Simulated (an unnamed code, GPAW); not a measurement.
# Accuracy in the optics of PbI2 (model structure), part 2 of 2

Aim: to see which settings the spectrum of PbI2 (model structure) depends on. The structure is a model built here, which may or may not match a known phase. The cell is first relaxed with the unnamed code.

GPAW 26.7.0; DFT, revPBE, plane-wave PAW (GPAW data sets), scalar-relativistic, RPA, optical limit.

So far. Step 6 (Fewer bands): The static polarisability goes from 2.48 to 2.45 Å and the strongest peak goes from 4.19 to 4.20 eV.

## (10) Coarser mesh, 10×10×1

The spectrum is a sum over the zone, so the mesh is the first thing to converge.

This step: DFT, revPBE, plane-wave PAW (GPAW data sets), scalar-relativistic, bands at fixed density (GPAW 26.7.0).

Input file nscf.py:

```python
from ase.dft.bandgap import bandgap
from gpaw import GPAW, FermiDirac

calc = GPAW('gs.gpw').fixed_density(kpts={'size': (10, 10, 1), 'gamma': True}, nbands=72, convergence={'bands': 66},
                                    occupations=FermiDirac(0.001), txt='nscf.txt')
print('gap (eV)', bandgap(calc, output=None)[0])
print('direct gap (eV)', bandgap(calc, direct=True, output=None)[0])
print('top band over the Fermi level (eV)', min(calc.get_eigenvalues(kpt=k)[65] for k in range(len(calc.get_ibz_k_points()))) - calc.get_fermi_level())
calc.write('full.gpw', mode='all')
```

The run is started by

```sh
OMP_NUM_THREADS=1 python nscf.py
```

Read-outs, printed or worked out from the files:

```
gap on the k-mesh      : 2.575 eV
direct gap on the mesh : 2.898 eV
```

## (11) Dielectric function on the coarser mesh, 10×10×1

This step: DFT, revPBE, plane-wave PAW (GPAW data sets), scalar-relativistic, RPA, optical limit (GPAW 26.7.0).

Input file df.py:

```python
from gpaw.response.df import DielectricFunction

df = DielectricFunction('full.gpw', frequencies={'type': 'nonlinear', 'domega0': 0.03, 'omega2': 8},
                        ecut=50,
                        eta=0.15,
                        nbands=66,
                        truncation='2D',
                        txt='df.txt')
for direction in ['x']:
    df.get_polarizability(xc='RPA', direction=direction, filename=f'df_{direction}.csv')
```

The run is started by

```sh
OMP_NUM_THREADS=1 python df.py
```

Numbers from this step:

- static polarisability along x: 2.475 Å

The sum runs over mesh points 0.15 Å⁻¹ apart with no interpolation, so peaks are partly noise of the mesh and static values carry its error.

The absorbance of the free sheet has structure finer than the step of the table below, so its rows give means over 0.5 eV, whole bins alone (the curve runs from 0 to 15.0 eV). Peaks (eV: height): base run 4.20: 15.6, 8.21: 6.63, 11.87: 8.47; dielectric function on the coarser mesh, 10×10×1 4.16: 16.3, 7.97: 6.94, 11.79: 8.36.

The runs together. Table of absorbance of the free sheet by photon energy; means over each step:

```
photon energy (eV)  base run (%)  dielectric function on the coarser mesh, 10×10×1 (%)
               0.5       0.00676                                               0.00676
               1.0        0.0282                                                0.0282
               1.5        0.0756                                                0.0756
               2.0         0.182                                                 0.183
               2.5         0.496                                                 0.500
               3.0          2.47                                                  2.48
               3.5          8.72                                                  8.69
               4.0          14.8                                                  15.0
               4.5          14.1                                                  14.0
               5.0          11.4                                                  11.5
               5.5          3.65                                                  3.64
               6.0          1.68                                                  1.69
               6.5          2.02                                                  2.01
               7.0          2.63                                                  2.59
               7.5          4.03                                                  4.07
               8.0          6.44                                                  6.46
               8.5          6.05                                                  5.99
               9.0          5.05                                                  5.11
               9.5          5.02                                                  5.01
              10.0          5.14                                                  5.09
              10.5          5.35                                                  5.33
              11.0          4.73                                                  4.72
              11.5          5.74                                                  5.88
              12.0          6.95                                                  6.85
              12.5          4.12                                                  4.17
              13.0          3.42                                                  3.37
              13.5          2.90                                                  2.93
              14.0          2.95                                                  2.92
              14.5          3.15                                                  3.20
```

The static polarisability stays at 2.48 Å.

## (12) The ladder

Missteps, static runs and runs along another axis are left out of this table.

Results by setting:

```csv
no.,run,static polarisability along x (Å)
1,"dielectric function, RPA",2.475
2,fewer bands,2.455
3,scissors of 2 eV,1.784
4,"dielectric function on the coarser mesh, 10×10×1 (k not converged)",2.475
```

## (13) Summary of results

```
static polarisability along x : 2.48 Å
strongest absorbance peak     : 4.19 eV
peak absorbance               : 15.6 %
```

**Reading.** The static polarisability, missteps apart, moves most in “scissors of 2 eV” (-28 %). It changes by under 1 % in “fewer bands” and “dielectric function on the coarser mesh, 10×10×1”. In the base run the highest peak of the absorbance is 15.6 % of normally incident light, at 4.19 eV (E ∥ x, up to 15 eV). Across the runs of step 12 the static polarisability along x runs from 1.78 Å (scissors of 2 eV) to 2.48 Å (dielectric function, RPA). Excitons and phonon-assisted transitions are missing; revPBE gaps are as a rule too small, which pulls the onset down and the polarisability up, while the missing spin-orbit coupling works the other way with such heavy atoms. Spin-orbit coupling is left out although heavy atoms are present. The sum runs over mesh points, so small or evenly spaced maxima can still be ripples of the mesh. GPAW gives the polarisability directly, with the Coulomb interaction cut off across the sheet. The mesh misses the corner K of the hexagonal zone, so gaps read from it can be too wide where band edges lie there.

[Machine, clock and banner lines and Python warnings are left out of the logs.]

[Logs are printed without paths, hosts, clocks, repeated set-up lines and the standing remarks that a program may print on its own settings, such as how far it seeks lower states.]

[Hosts, paths, dates, database ids (printed as entryN), source tags and the programs' standing remarks are cut or masked in the printed files.]
